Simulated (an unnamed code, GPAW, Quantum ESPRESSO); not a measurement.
# Angle-resolved view of the (211) face of bcc Be (12-atom slab), part 3 of 5

How far below the vacuum do the levels of the (211) face of bcc Be (12-atom slab) lie, and where along the normal do they sit?

unnamed code, Quantum ESPRESSO 7.5 and GPAW 26.7.0; DFT, PBEsol, plane-wave PAW, default files, scalar-relativistic (the session's first sound run).

So far, work function, upper face (eV): step 3 (relaxing the atoms) 4.74.

This is not the structure that Be takes at ambient pressure and room temperature (hexagonal, No. 194); it is a model or a phase of other conditions.

## 4. Bands by layer (continued)

Sums over each group's atoms; left-over states aren't shared out by site. Site centres, by row:

```
       group  element  shell  occupied states  centre of occupied part (eV)  centre up to the window's top (eV)
     layer 1       Be     2s            1.213                        -4.548                               -3.24
     layer 2       Be     2s            1.295                        -5.106                              -3.931
     layer 3       Be     2s            1.322                        -6.136                              -4.715
      middle       Be     2s            5.129                        -6.228                              -4.576
other layers       Be     2s            6.386                        -5.625                                -4.2
```

Window up to 4.4 eV. Shell moments, by row:

```
element  shell  occupied states an atom  centre of occupied part (eV)  rms width of occupied part (eV)  centre up to the window's top (eV)  rms width up to the window's top (eV)
     Be     2s                    1.279                        -5.741                            2.673                              -4.272                                  3.964
     Be    2p*                   0.7212                        -2.862                            1.816                            -0.09929                                  3.085
```

Recipe: projected DOS times atomic cross section and asymmetry factor (unpolarised light, 54.7° from the beam), occupied states only, Fermi edge at 300 K, a Lorentzian width of 0.05 eV growing by 0.05 eV per eV of binding energy, and a resolution of 0.3 eV. Each atom is damped by exp[−depth/(λ cos θ)], θ = 60° from the normal, λ from the universal curve. Curves are cut 10 eV under the photon energy, above any shell that the free atom's threshold puts out of reach, or at the lower edge of the window: 11.2 eV at 21.2 eV, 13.1 eV at 100 eV, 13.1 eV at 1486.7 eV, 13.1 eV at 5414.7 eV and 13.1 eV at 5950 eV. A star in tables and legends marks shells that hold the states left over by the projection (36.1 % of the filled ones), a stand-in for orbitals that the files don't project on. Matrix elements of the solid and inelastic losses aren't modelled, nor non-dipole terms, which matter above 3 keV.

How the area divides among the shells (%):

```
 shell  21.2 eV  100 eV  1486.7 eV  5414.7 eV  5950 eV
 Be 2s     73.4    94.6       99.6       99.9     99.9
Be 2p*     26.6     5.4        0.4        0.1      0.1
```

Regions along c: top from 16.7 to 23.0 Å, middle from 11.4 to 15.9 Å.

States with weight above 0.08 nearest the zero at (½,0) of the zone, within the window kept, -8.0 to 2.3 eV (levels that the program groups as degenerate share a row):

```
E (eV)  weight, total  weight, top  weight, middle
 -5.11           1.00         0.12            0.42
 -5.02           1.00         0.36            0.07
 -4.73           1.00         0.27            0.39
 -3.56           1.00         0.29            0.33
 -2.92           1.00         0.42            0.14
 -2.40           1.00         0.31            0.26
 -1.05           1.00         0.25            0.28
 -0.52           1.00         0.26            0.27
  0.36           1.00         0.27            0.29
  0.93           1.00         0.19            0.55
```

States with weight above 0.08 nearest the zero at Γ of the zone, within the window kept, -8.0 to 2.3 eV (levels that the program groups as degenerate share a row):

```
E (eV)  weight, total  weight, top  weight, middle
 -3.68           1.00         0.38            0.20
 -3.63           1.00         0.27            0.19
 -2.54           1.00         0.29            0.38
 -2.28           1.00         0.26            0.31
 -0.94           1.00         0.29            0.34
  0.12           1.00         0.23            0.41
  0.39           1.00         0.28            0.22
  1.09           1.00         0.20            0.55
  1.28           1.00         0.22            0.37
  1.36           1.00         0.28            0.22
```

States with weight above 0.08 nearest the zero at (0,½) of the zone, within the window kept, -8.0 to 2.3 eV (levels that the program groups as degenerate share a row):

```
E (eV)  weight, total  weight, top  weight, middle
 -4.07           2.00         0.13            1.48
 -3.64           2.00         0.39            0.70
 -3.45           2.00         0.39            0.47
 -2.67           2.00         0.91            0.14
 -2.40           2.00         0.51            0.80
 -2.30           2.00         0.64            0.61
  1.50           2.00         0.13            1.52
  1.87           2.00         0.18            1.31
```

States with weight above 0.08 nearest the zero at (½,½) of the zone, within the window kept, -8.0 to 2.3 eV (levels that the program groups as degenerate share a row):

```
E (eV)  weight, total  weight, top  weight, middle
 -7.65           2.00         0.60            0.68
 -6.38           2.00         0.53            0.74
 -5.30           2.00         0.34            0.91
 -3.06           2.00         0.82            0.24
 -0.51           2.00         0.91            0.14
  2.13           2.00         0.30            1.03
```

The largest force component on a free atom is 0.027 eV/Å, so the atoms are at rest for these settings too. At the Fermi level the DOS is 2.41 states/eV a cell.

## 5. With LDA

This step: DFT, LDA, plane-wave PAW, default files, scalar-relativistic (unnamed code).

The run is repeated with LDA on the same cell, to see how much the levels hang on the functional.

Contents of input.yaml:

```yaml
crystal:
  lattice:
    - [4.1561320124, 0.0, 0.0]
    - [-5.2896225613, 1.8509823153, 0.0]
    - [0.0, 0.0, 27.2548586945]
  atoms:
    - { symbol: Be, position: [0.5451036713, 0.5451036713, 0.6959815173] }
    - { symbol: Be, position: [0.0442537409, 0.5442537409, 0.6752613796] }
    - { symbol: Be, position: [0.0257797378, 0.0257797378, 0.6261612448] }
    - { symbol: Be, position: [0.5640219723, 0.0640219723, 0.6006009166] }
    - { symbol: Be, position: [0.4166666667, 0.4166666667, 0.556311188] }
    - { symbol: Be, position: [0.0833333332, 0.5833333332, 0.518770396] }
    - { symbol: Be, position: [0.7500000002, 0.7500000002, 0.481229604] }
    - { symbol: Be, position: [0.4166666667, 0.9166666667, 0.443688812] }
    - { symbol: Be, position: [0.269311361, 0.269311361, 0.3993990834] }
    - { symbol: Be, position: [0.8075535956, 0.3075535956, 0.3738387552] }
    - { symbol: Be, position: [0.7890795924, 0.7890795924, 0.3247386204] }
    - { symbol: Be, position: [0.2882296621, 0.7882296621, 0.3040184827] }
kpoints:
  mp_grid: { grid: [26, 26, 1] }
scf:
  occupations: { method: fermi_dirac, width: 0.05 }
  n_extra_bands: 11
hamiltonian:
  xc: lda
  pseudopotentials: { kind: paw }
output:
  forces: true
  write_potential: true
  volumetric_format: []
  eigenstates:
    kpoints:
      - [0.5, 0.0, 0.0]
      - [0.45, 0.0, 0.0]
      - [0.4, 0.0, 0.0]
      - [0.35, 0.0, 0.0]
      - [0.3, 0.0, 0.0]
      - [0.25, 0.0, 0.0]
      # [... 28 more points ...]
      - [0.25, -0.25, 0.0]
      - [0.375, -0.375, 0.0]
    e_range: [-8.0, 4.0]
    unfold:
      supercell_matrix: [[1, 0, 0], [0, 1, 0], [0, 0, 1]]
      layers:
        axis: 3
        edges: [0.157256, 0.386619, 0.417399, 0.582601, 0.61338, 0.842743]
```

Launch:

```bash
> dft run input.yaml --threads 4 --pin off --max-ram 12288MiB --backend cpu --events-out ev --progress --plain --runs-dir out
```

Numbers of over 12 decimals in the logs are rounded to 6 here.

Output:

```text
[...]
Crystal: 12 atoms, lattice volume = 209.670 Å³
Basis set: ecut = 420 eV, 4095 PW (Γ), FFT grids on a1+a2, −2a1−a2, a3
Bands: 23, of which v1, the nominal top of the filled ones, is band 12 counted from 1 (11 counted from 0)
Symmetry: 4 space group operations
[...]
k-points: 196 of 676
[...]
SCF iter   1: F=—  HF=-1055.875107 eV  |F-HF|=—  |Δ(HF+E_count)|=         —  Δρ=3.16e-3  dr2=5.22e-2  ethr=1.77e-3  ⟨swp⟩=12.7  Hψ=46614  notcnv=0  defer=296
[...]
SCF iter   7: F=-1055.867238 eV  HF=-1055.867238 eV  |F-HF|=3.44e-9  |Δ(HF+E_count)|=   5.22e-8  Δρ=1.53e-6  dr2=1.39e-8  ethr=4.17e-10  ⟨swp⟩=21.0  Hψ=42951  notcnv=0
SCF 1 converged in 7 iterations: F = -1055.867238 eV  dr2 = 1.39e-8
[...]
WARN: The output density's exchange-correlation potential varies sharply where the density is thin. Do not read a vacuum level from v_tot or v_xc, or from such a field of the output density. On a cell that repeats whose density bears no net charge and no dipole along the vacuum's axis use v_es (v_loc + v_h of the components); under efield.dipole_correction with no amplitude use v_es + v_field, which holds any externa [...]
SCF converged after 7 iterations
Free energy (F): -1055.867238 eV
[...]
Internal energy: -1055.847048 eV  (E = F + TS)
E sigma→0 (E₀):  -1055.857143 eV
Entropy (-TS):   -0.020190 eV (-1.682 meV/atom)
Fermi energy:    0.908063 eV
[...]
--- Forces (eV/Å), atoms counted from 1 ---
  atom   1  Be     0.01271050    -0.02075616    -0.17707832
  atom   2  Be    -0.01300185     0.02123192    -0.03165334
  atom   3  Be    -0.00716601     0.01170205    -0.02077303
  atom   4  Be     0.02005124    -0.03274354     0.01179706
  atom   5  Be    -0.20613109     0.33661065    -0.49178241
  atom   6  Be     0.28205274    -0.46059019     0.29685095
  atom   7  Be    -0.28205274     0.46059019    -0.29685095
  atom   8  Be     0.20613109    -0.33661065     0.49178241
  atom   9  Be    -0.02005124     0.03274354    -0.01179706
  atom  10  Be     0.00716601    -0.01170205     0.02077303
  atom  11  Be     0.01300185    -0.02123192     0.03165334
  atom  12  Be    -0.01271050     0.02075616     0.17707832
  max |Σ_I F_I| component: 7.29e-17 eV/Å
--- Band table (eV; the first three rows and the last of 196) ---
  k-point 0: bands = [... 8 lower, -2.7240, -1.6431, -1.3685, -0.0537, 1.0139, 1.2688, 2.0024, 2.2579, ... 7 higher]
  k-point 1: bands = [... 8 lower, -2.6743, -1.7269, -1.3074, -0.1879, 1.1866, 1.2712, 2.1430, 2.3774, ... 7 higher]
  k-point 2: bands = [... 8 lower, -2.5285, -1.9004, -1.1782, -0.4428, 1.2845, 1.5395, 2.5315, 2.7209, ... 7 higher]
  k-point 195: bands = [... 8 lower, -4.3625, -4.3625, -2.1261, -2.1261, 0.4239, 0.4239, 3.0762, 3.0762, ... 7 higher]
```

Elapsed: 23 s, on 4 threads of Intel Xeon Platinum 8259CL at 2.50GHz (Skylake/Cascade Lake), shared host; peak memory 1.1 GiB.

This step gave:

```
free energy               : -1055.8672 eV
energy at zero smearing   : -1055.8571 eV
smearing term TS          : 0.02019 eV
Fermi energy              : 0.9081 eV
work function, upper face : 4.853 eV
work function, lower face : 4.853 eV
```

A(k,E), total over k along the path and E. Zero: Fermi level.

Ten even steps from '0' (0.06 eV⁻¹) to '9' (3.75 eV⁻¹), each cell a mean:
```
263100073301564026677200062425
122100045311541014444310034101
223210026233510134512442126000
321152344341100126710243343200
333325445212001514630013345320
353101112004025225542000012244
433300001012133025454320002024
344310012143200014354452002000
125351021442300144424313131000
145123243336830152424513543300
464314534223971532356521325311
444401232432665233156553342355
334332355455862142036534345532
225454445435850440244542445320
343323444555621420156443444320
723453453456313222136534454652
821533321133344331334653422336
432435400011214421122467400132
133565300223033512230364210255
032244321121024311320152221343
014474122103014321200033112232
002462100123035202300001100036
```
Columns: k along the path (Å⁻¹) from 0 to 8.80 (not evenly spaced); rows upwards: E (eV) from -7.7 to 2.24.

Peaks of A(k,E) at the labelled points: for each region the eleven nearest the zero at most, each over 6 % of that point's highest, and the highest may be left out; weight and spread sum the levels within three half widths or 0.3 eV, so near peaks share levels. Peaks of the spectral function, the first 40 of 100 rows:

```
point  weight on  E (eV)  A (1/eV)  weight near the peak  rms spread of levels (eV)
(½,0)      total   -5.04     4.293                     5                      0.293
(½,0)      total   -3.52     1.955                     1                          0
(½,0)      total    -2.9     2.069                     2                      0.255
(½,0)      total    -2.4     1.977                     2                      0.255
(½,0)      total   -1.04     1.933                     2                      0.273
(½,0)      total   -0.52      1.97                     2                      0.273
(½,0)      total    0.34     1.953                     2                       0.29
(½,0)      total    0.92     1.904                     2                       0.29
(½,0)        top      -5     0.964                 0.925                      0.241
(½,0)        top   -3.52     0.574                 0.288                          0
(½,0)        top    -2.9     0.814                 0.741                      0.252
(½,0)        top   -2.42     0.636                 0.741                      0.252
(½,0)        top   -1.04     0.494                 0.514                      0.273
(½,0)        top   -0.52      0.51                 0.514                      0.273
(½,0)        top    0.34      0.51                 0.458                      0.285
(½,0)        top    0.92     0.376                 0.458                      0.285
(½,0)     middle    -5.3     1.838                 2.214                      0.303
(½,0)     middle   -3.52     0.616                 0.327                          0
(½,0)     middle    -2.9     0.358                  0.39                      0.241
(½,0)     middle    -2.4     0.497                  0.39                      0.241
(½,0)     middle   -1.04     0.549                 0.543                      0.273
(½,0)     middle    -0.5     0.536                 0.543                      0.273
(½,0)     middle    0.36     0.617                 0.842                      0.275
(½,0)     middle    0.92      0.98                 0.842                      0.275
    Γ      total      -7     1.641                     1                          0
    Γ      total   -4.94     1.833                     1                          0
    Γ      total   -4.22     2.103                     3                      0.281
    Γ      total   -3.64     3.498                     3                      0.281
    Γ      total    -2.5     2.394                     2                      0.137
    Γ      total   -2.32     2.376                     2                      0.137
    Γ      total   -0.96      1.82                     1                          0
    Γ      total    0.32      2.57                     2                      0.127
    Γ      total    1.36      3.86                     3                      0.136
    Γ        top      -7     0.347                  0.21                          0
    Γ        top   -4.94     0.524                 0.298                          0
    Γ        top    -4.2     0.342                 0.768                       0.21
    Γ        top   -3.64     1.105                 0.768                       0.21
    Γ        top   -2.52     0.672                 0.553                      0.137
    Γ        top   -0.96     0.516                 0.287                          0
    Γ        top    0.32     0.677                 0.514                      0.127
```

The planar mean, electrostatic potential oscillates, so the rows of the table below give means over windows of 1 Å about each position, cut where the curve ends. Its maxima inside the range that stand out by 2 % of the span (Å: eV): 9.5: -3.04, 11.5: -4.59, 12.6: -6.84, 13.6: -6.96, 14.6: -6.84, 15.8: -4.59, 17.7: -3.04. Its minima: 8.5: -11.5, 10.5: -10.7, 12.2: -7.96, 13.1: -8.41, 14.2: -8.41, 15.0: -7.96, 16.8: -10.7, 18.7: -11.5.

From the Fermi level. Table of planar mean, electrostatic potential by z; means over each step:

z (Å), planar mean, electrostatic potential (eV) and a bar from the least value:
```
        0        4.9 ##############################
        1        4.9 ##############################
        2        4.9 ##############################
        3        4.9 ##############################
        4        4.9 ##############################
        5        4.8 ##############################
        6        4.8 ##############################
        7        3.6 ###########################
        8       -5.3 ########
        9       -7.9 ##
       10       -7.1 ####
       11       -8.1 ##
       12       -6.8 ####
       13       -7.7 ###
       14       -7.7 ##
       15       -7.3 ###
       16       -6.8 ####
       17       -8.8 
       18       -6.0 ######
       19       -8.2 #
       20        2.5 #########################
       21        4.7 ##############################
       22        4.8 ##############################
       23        4.9 ##############################
       24        4.9 ##############################
       25        4.9 ##############################
       26        4.9 ##############################
       27        4.9 ##############################
```

Levels are drawn here with a half width of 0.2 eV, so heights of A(k,E) don't compare between steps with other widths.

Side by side:

```
                      quantity  this run  base run  difference
work function, upper face (eV)    4.8529    4.7399       0.113
work function, lower face (eV)    4.8529    4.7399       0.113
```

The two runs differ clearly in the work function, upper face: 4.85 eV against 4.74 eV.

[end of part 3 of 5]

[Logs are printed without paths, hosts, clocks, repeated set-up lines and the standing remarks that a program may print on its own settings, such as how far it seeks lower states.]

[Hosts, paths, dates, database ids (printed as entryN), source tags and the programs' standing remarks are cut or masked in the printed files.]

[Maps of the electrostatic potential energy from the unnamed code leave out the sawtooth potential of an applied field or a dipole correction, so their vacuum need not be flat; work functions include it.]
